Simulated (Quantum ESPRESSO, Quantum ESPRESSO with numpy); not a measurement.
## AlN: strain of the first free axis against imposed strain, fitted and tested on a withheld row

The database entry behind the starting cell differs from later determinations by our own check (inner coordinate u about 0.002 short), so it need not match the best structure at ambient conditions.

System: AlN, 2 Al and 2 N in the cell. From the study “AlN under biaxial strain, [001] free”.

Method: DFT PBEsol, scalar-relativistic, plane waves, GBRV ultrasoft pseudopotentials (Quantum ESPRESSO 7.5). Settings shared by all rows: cutoff 45 Ry, 6×6×4 k-mesh. Under compression the gap changes by +173 meV for each per cent of compression (line through 5 points, worst residual 30 meV). Under tension the gap changes by -201 meV for each per cent of tension (line through 5 points, worst residual 1 meV). Semilocal functionals usually give gaps that are too small, and light masses that are too light along with them.

In-plane strain imposed, axis [001] free.

Results; the value marked ? is withheld:

| imposed strain | strain of the first free axis |
| --- | --- |
| -0.02 | 0.01145 |
| -0.015 | ? |
| -0.01 | 0.00584 |
| -0.005 | 0.00300 |
| 0 | 0.00000 |
| 0.005 | -0.00300 |
| 0.01 | -0.00613 |
| 0.015 | -0.00941 |
| 0.02 | -0.01275 |

Fit the rows given and predict the strain of the first free axis at imposed strain = -0.015.

**Law.** Within linear elasticity a free axis answers in proportion to the imposed strain x; a constant takes up the residual stress of the start and a quadratic term the anharmonic part. In symbols, η = c0 + c1 x + c2 x².

**Fit.** Least squares on 8 rows gives c0 = 2.6134e-5, c1 = -0.603557 and c2 = -1.69076.

| imposed strain | computed | fit | computed − fit |
| --- | --- | --- | --- |
| -0.02 | 0.01145 | 0.011421 | 0.000029 |
| -0.01 | 0.00584 | 0.005893 | -0.000053 |
| -0.005 | 0.00300 | 0.003002 | -0.000002 |
| 0 | 0.00000 | 0.000026 | -0.000026 |
| 0.005 | -0.00300 | -0.003034 | 0.000034 |
| 0.01 | -0.00613 | -0.006179 | 0.000049 |
| 0.015 | -0.00941 | -0.009408 | -0.000002 |
| 0.02 | -0.01275 | -0.012721 | -0.000029 |

The ratio is c1 = -0.604.

**Prediction.** At imposed strain = -0.015 the law predicts 0.008699. The computed value is 0.00865, 0.000049 below the prediction (0.6 % of it). The row lies between fitted rows, so this is an interpolation. The miss is 1.5 times the rms residual of the fit, 0.000033.

Measured cost of this study's runs, whether or not they are used above (Quantum ESPRESSO's pw.x, PBEsol, AlN, 4 atoms, cutoff 45 Ry), all on 4 MPI ranks of Arm Neoverse V2, shared host:

| run | k-mesh | dense mesh | runs | wall time |
| --- | --- | --- | --- | --- |
| SCF | 6×6×4 | – | 2 | 2.3 to 3.2 s each |
| cell relaxation | 6×6×4 | – | 1 | 9.8 s |
| relaxation of atoms | 6×6×4 | – | 19 | 2.8 to 6.4 s each |
| states at fixed density | 18×18×8 | 18×18×8 | 9 | 7.3 to 8.2 s each |
| bands at fixed density | – | – | 20 | 1.5 to 9.5 s each |

Each time is that of one step. Some steps read the files of earlier runs, which need not all be listed here.

[Hosts, paths, dates, database ids (printed as entryN), source tags and the programs' standing remarks are cut or masked in the printed files.]
